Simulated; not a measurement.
**ZnO (P6_3mc): the host for defect calculations**

Aim: the runs on the perfect crystal ZnO (P6_3mc) that a defect calculation needs first.

Method: plane-wave PAW DFT, HSE06; relaxation of the host's cell and atoms, in the first sound run; inputs show where later runs differ.

This is a report of a sequence of runs, with most program output left out.

### Step 1. The starting structure

The structure is hexagonal, space group P6_3mc (No. 186). Conventional cell: a = 3.237 Å, b = 3.237 Å, c = 5.222 Å, α = 90.00°, β = 90.00°, γ = 120.00°. Nearest to Zn lie 4 O at 1.97 to 1.98 Å. Nearest to O lie 4 Zn at 1.97 to 1.98 Å. Farther neighbours and most contacts between anions are not listed.

### Step 2. Host cell relaxation

Cell and atoms are relaxed together, until forces and stress fall under their thresholds.

cell/input.yaml

```yaml
crystal:
  lattice:
    - [3.237351, 0.0, 0.0]
    - [-1.6186755, 2.8036282, 0.0]
    - [0.0, 0.0, 5.2220613]
  atoms:
    - { symbol: Zn, position: [0.66666667, 0.33333333, 0.5005917] }
    - { symbol: Zn, position: [0.33333333, 0.66666667, 0.0005917] }
    - { symbol: O, position: [0.66666667, 0.33333333, 0.8797183] }
    - { symbol: O, position: [0.33333333, 0.66666667, 0.3797183] }
basis:
  ecutwfc: 420
  xc_grid: 2
hamiltonian:
  xc: hse06
kpoints:
  mp_grid: { grid: [7, 7, 4] }
scf:
  occupations: { method: fixed }
  max_iter: 100
relax:
  f_tol: 0.005
  max_steps: 60
  cell: {}
output:
  forces: true
  stress: true
checkpoint:
  write: "../cell.run"
  compress: false
  write_wavefunctions: false
  write_every: 100000
```

On the command line:

```sh
$ dft run input.yaml --threads 10 --pin off --max-ram 65945MiB --backend cpu --events-out ev --progress --plain --runs-dir out
```

Wall time 61 s (10 threads of AMD EPYC 7R13 (Zen 3), shared host); peak memory 1.8 GiB.

Step by step:

```csv
step,energy less that of the first step (eV),largest force component (eV/Å),pressure (GPa),volume (Å³)
1,0.0000,0.0146,1.16,47.40
2,-0.0004,0.0151,0.53,47.59
3,-0.0001,0.0105,-0.01,47.76
4,-0.0001,0.0002,0.00,47.75
5,-0.0017,0.0000,0.04,47.75
6,-0.0017,0.0001,0.00,47.77
7*,-0.0018,0.0001,0.00,47.77
```

Relaxation steps marked * repeat the geometry before them on a plane-wave basis chosen anew for their cell, so energy and pressure can jump there. The log counts 2 steps on a newly chosen plane-wave basis, not all of them marked here; energy and pressure can jump at such steps.

The run keeps the 12 symmetry operations that it works with, so distortions that break them were not tested.

| conventional cell, symmetrised | before | after | change |
| --- | --- | --- | --- |
| a (Å) | 3.237 | 3.250 | +0.4 % |
| b (Å) | 3.237 | 3.250 | +0.4 % |
| c (Å) | 5.222 | 5.222 | -0.0 % |
| volume (Å³/atom) | 11.85 | 11.94 | +0.8 % |

Final coordinates:

```xyz
4
Lattice="3.2500 0.0000 0.0000 -1.6250 2.8146 0.0000 0.0000 0.0000 5.2219" Properties=species:S:1:pos:R:3 pbc="T T T"
Zn    1.6250    0.9382    2.6104
Zn    0.0000    1.8764   -0.0006
O     1.6250    0.9382    4.5974
O     0.0000    1.8764    1.9865
```

This step gave:

```yaml
pressure: 0.001142 GPa
```

The relaxation ends with a largest force component of 7.4e-5 eV/Å and a pressure of 0.00 GPa.

### Step 3. Dielectric tensors of the host

The response to a uniform electric field gives the electronic dielectric tensor.

This step: plane-wave PAW DFPT, PBEsol; dielectric tensors, Born charges and zone-centre modes of the host.

eps/input.yaml

```yaml
crystal:
  lattice:
    - [3.2500422067, 0.0, 0.0]
    - [-1.6250211034, 2.8146191144, 0.0]
    - [0.0, 0.0, 5.2218835924]
  atoms:
    - { symbol: Zn, position: [0.6666666667, 0.3333333333, 0.499892716] }
    - { symbol: Zn, position: [0.3333333333, 0.6666666667, -0.000107284] }
    - { symbol: O, position: [0.6666666667, 0.3333333333, 0.880417284] }
    - { symbol: O, position: [0.3333333333, 0.6666666667, 0.380417284] }
basis:
  ecutwfc: 420
hamiltonian:
  xc: pbesol
kpoints:
  mp_grid: { grid: [8, 8, 5] }
scf:
  occupations: { method: fixed }
  max_iter: 100
phonons:
  method: dfpt
  dielectric: true
  rigid_motions: translations
```

Wall time 19 s (10 threads); peak memory 1.3 GiB; 2.5 min of CPU time.

Electronic dielectric tensor:

```
5.35 0.00 0.00
0.00 5.35 0.00
0.00 0.00 5.38
```

Static dielectric tensor:

```
10.39  0.00  0.00
 0.00 10.39  0.00
 0.00  0.00 11.40
```

The principal values of the electronic dielectric tensor are 5.35, 5.35 and 5.38. The principal values of the static dielectric tensor are 10.39, 10.39 and 11.40.

### Step 4. Defect free supercell relaxed in its symmetry

This cell, the one that will hold the defects, is built from the relaxed host. Its coarser k-points can move the atoms a little, so it is relaxed from the symmetric sites, as the reference for the test of stability.

This step: plane-wave PAW DFT, PBEsol; relaxation of the defect-free supercell in its symmetry.

System of this step: ZnO (P6_3mc). The cell holds 128 atoms: 64 Zn and 64 O. Cell: a = 15.357 Å, b = 15.357 Å, c = 12.301 Å, α = 125.3°, β = 125.3°, γ = 94.3°.

pristine.symmetric/input.yaml

```yaml
crystal:
  lattice:
    - [-9.7501266201, 5.6292382288, 10.4437671849]
    - [9.7501266201, -5.6292382288, 10.4437671849]
    - [3.2500422067, 5.6292382288, -10.4437671849]
  atoms:
    - { symbol: Zn, position: [0.2083065124, 0.0416398456, 0.0] }
    - { symbol: Zn, position: [0.2083065124, 0.2916398456, 0.25] }
    - { symbol: Zn, position: [0.4583065124, 0.0416398456, 0.25] }
    - { symbol: Zn, position: [0.4583065124, 0.2916398456, 0.0] }
    - { symbol: Zn, position: [0.1666398456, 0.0833065124, 0.25] }
    - { symbol: Zn, position: [0.1666398456, 0.3333065123, 0.0] }
    - { symbol: Zn, position: [0.4166398456, 0.0833065124, 0.0] }
    - { symbol: Zn, position: [0.4166398456, 0.3333065123, 0.25] }
    - { symbol: O, position: [0.0534376544, 0.1367709876, 0.25] }
    - { symbol: O, position: [0.0534376544, 0.3867709876, 0.0] }
    - { symbol: O, position: [0.3034376543, 0.1367709876, 0.0] }
    - { symbol: O, position: [0.3034376543, 0.3867709876, 0.25] }
    - { symbol: O, position: [0.0117709876, 0.1784376544, 0.0] }
    - { symbol: O, position: [0.0117709876, 0.4284376543, 0.25] }
    - { symbol: O, position: [0.2617709876, 0.1784376544, 0.25] }
    - { symbol: O, position: [0.2617709876, 0.4284376543, 0.0] }
    - { symbol: Zn, position: [0.2083065124, 0.0416398456, 0.5] }
    - { symbol: Zn, position: [0.2083065124, 0.2916398456, 0.75] }
    - { symbol: Zn, position: [0.4583065124, 0.0416398456, 0.75] }
    - { symbol: Zn, position: [0.4583065124, 0.2916398456, 0.5] }
    - { symbol: Zn, position: [0.1666398456, 0.0833065124, 0.75] }
    - { symbol: Zn, position: [0.1666398456, 0.3333065123, 0.5] }
    - { symbol: Zn, position: [0.4166398456, 0.0833065124, 0.5] }
    - { symbol: Zn, position: [0.4166398456, 0.3333065123, 0.75] }
    - { symbol: O, position: [0.0534376544, 0.1367709876, 0.75] }
    - { symbol: O, position: [0.0534376544, 0.3867709876, 0.5] }
    - { symbol: O, position: [0.3034376543, 0.1367709876, 0.5] }
    - { symbol: O, position: [0.3034376543, 0.3867709876, 0.75] }
    - { symbol: O, position: [0.0117709876, 0.1784376544, 0.5] }
    - { symbol: O, position: [0.0117709876, 0.4284376543, 0.75] }
[... 92 atom lines left out ...]
    - { symbol: O, position: [0.8034376543, 0.6367709877, 0.5] }
    - { symbol: O, position: [0.8034376543, 0.8867709876, 0.75] }
    - { symbol: O, position: [0.5117709876, 0.6784376544, 0.5] }
    - { symbol: O, position: [0.5117709876, 0.9284376544, 0.75] }
    - { symbol: O, position: [0.7617709877, 0.6784376544, 0.75] }
    - { symbol: O, position: [0.7617709877, 0.9284376544, 0.5] }
basis:
  ecutwfc: 420
  xc_grid: 2
hamiltonian:
  xc: pbesol
kpoints:
  mp_grid: { grid: [1, 1, 1] }
scf:
  occupations: { method: fermi_dirac, width: 0.01 }
  max_iter: 100
  lower_state_search: "off"
output:
  forces: true
relax:
  f_tol: 0.015
  max_steps: 60
  escape_saddle: false
checkpoint:
  write: "../pristine.symmetric.run"
  compress: false
  write_wavefunctions: false
  write_every: 100000
```

On the command line:

```sh
$ dft run input.yaml --threads 10 --pin off --max-ram 65945MiB --backend cuda --events-out ev --progress --plain --runs-dir out
```

Run time: 2.7 s. Hardware: 1 × NVIDIA H100 80GB HBM3 with 10 threads; peak memory 1.3 GiB; 6 s of CPU time.

No atom moved by 0.005 Å in the relaxation.

### Step 5. Defect free supercell relaxed from displaced atoms

This step: plane-wave PAW DFT, PBEsol; relaxation of the defect-free supercell from random displacements, a test of the host's stability.

pristine.rattled/input.yaml, as its differences from pristine.symmetric/input.yaml of step 4:

```diff
@@ -58,6 +58,6 @@
   f_tol: 0.015
-  max_steps: 60
-  escape_saddle: false
+  max_steps: 120
+  random_displacement: { amplitude: 0.06, seed: 61 }
 checkpoint:
-  write: "../pristine.symmetric.run"
+  write: "../pristine.rattled.run"
   compress: false
```

Elapsed: 7.3 s, on 1 × NVIDIA H100 80GB HBM3 with 10 threads; peak memory 1.3 GiB.

The steps of the relaxation:

```
step  energy less that of the first step (eV)  largest force component (eV/Å)
   1                                   0.0000                          1.2495
   2                                  -1.3644                          0.8156
   3                                  -2.4104                          0.0223
   4                                  -2.4104                          0.0220
   5                                  -2.4107                          0.0200
   6                                  -2.4118                          0.0039
   7                                  -2.4118                          0.0039
```

The relaxation ends 19 meV an atom lower than the displaced start, with a largest force component of 0.0039 eV/Å.

### Step 6. Host on a dense mesh

This step: plane-wave PAW DFT, PBEsol; single point of the defect-free host, a test of the k-point sampling.

System of this step: ZnO (P6_3mc). Symmetry: P6_3mc, No. 186, hexagonal system. The conventional cell has a = 3.250 Å, b = 3.250 Å, c = 5.222 Å, α = 90.00°, β = 90.00°, γ = 120.00°. Zn has 4 O at 1.98 to 1.99 Å nearest. Nearest to O lie 4 Zn at 1.98 to 1.99 Å. Farther neighbours and most contacts between anions are not listed.

dense/input.yaml

```yaml
crystal:
  lattice:
    - [3.2500422067, 0.0, 0.0]
    - [-1.6250211034, 2.8146191144, 0.0]
    - [0.0, 0.0, 5.2218835924]
  atoms:
    - { symbol: Zn, position: [0.6666666667, 0.3333333333, 0.499892716] }
    - { symbol: Zn, position: [0.3333333333, 0.6666666667, -0.000107284] }
    - { symbol: O, position: [0.6666666667, 0.3333333333, 0.880417284] }
    - { symbol: O, position: [0.3333333333, 0.6666666667, 0.380417284] }
basis:
  ecutwfc: 420
  xc_grid: 2
hamiltonian:
  xc: pbesol
kpoints:
  mp_grid: { grid: [10, 10, 6] }
scf:
  occupations: { method: fermi_dirac, width: 0.01 }
  max_iter: 100
  lower_state_search: "off"
checkpoint:
  write: "../dense.run"
  compress: false
  write_wavefunctions: false
  write_every: 100000
```

On the command line:

```sh
$ dft run input.yaml --threads 10 --pin off --max-ram 65945MiB --backend cpu --events-out ev --progress --plain --runs-dir out
```

Wall time 0.57 s (10 threads); peak memory 0.48 GiB; 3.5 s of CPU time.

### Step 7. Defect free supercell at the zone centre

The supercell is run at the zone centre, to see how far that sampling misses the dense mesh.

System of this step: ZnO (P6_3mc). The cell holds 128 atoms: 64 Zn and 64 O. Cell: a = 15.357 Å, b = 15.357 Å, c = 12.301 Å, α = 125.3°, β = 125.3°, γ = 94.3°.

pristine.sampling_gamma/input.yaml, as its differences from pristine.rattled/input.yaml of step 5:

```diff
@@ -54,10 +54,4 @@
   lower_state_search: "off"
-output:
-  forces: true
-relax:
-  f_tol: 0.015
-  max_steps: 120
-  random_displacement: { amplitude: 0.06, seed: 61 }
 checkpoint:
-  write: "../pristine.rattled.run"
+  write: "../pristine.sampling_gamma.run"
   compress: false
```

On the command line:

```sh
$ dft run input.yaml --threads 10 --pin off --max-ram 65945MiB --backend cuda --events-out ev --progress --plain --runs-dir out
```

The job ended after 1.7 s (1 × NVIDIA H100 80GB HBM3 with 10 threads; peak memory 1.3 GiB).

### Step 8. Summary of results

* primitive cell vectors, lengths: 3.250, 3.250, 5.222 Å
* electronic dielectric constant: principal values (5.35, 5.35, 5.38)
* static dielectric constant: principal values (10.39, 10.39, 11.40)
* gap on the k-mesh of the response run (PBEsol): 0.69 eV
* supercell relaxed in its symmetry less the displaced and relaxed one: 0.001 eV
* energy an atom at the zone centre alone less that on the dense mesh: 0.009 eV

Step 5: The energy fell by 2.412 eV from the randomly displaced start; the atoms end within 0.005 Å of the sites as typed, once the mean shift is taken out. The displaced cell ends within 0.01 eV of the symmetric one relaxed in its symmetry, so no lower structure shows in this supercell. The k-mesh can miss the band edges, so this gap is an upper bound at this level. All at zero temperature.

[Logs are printed without paths, hosts, clocks, repeated set-up lines and the standing remarks that a program may print on its own settings, such as how far it seeks lower states.]

[Hosts, paths, dates, database ids (printed as entryN), source tags and the programs' standing remarks are cut or masked in the printed files.]

[Runs of the host that timed out are not shown.]

[For some hosts the program warned that the k-mesh of the response run may be too coarse for force constants and the static dielectric constant; such warnings are not always shown.]

[The program warned that the k-mesh of a response run behind this text may be too coarse: force constants, and the static dielectric constant and all else formed from them, are not shown converged.]
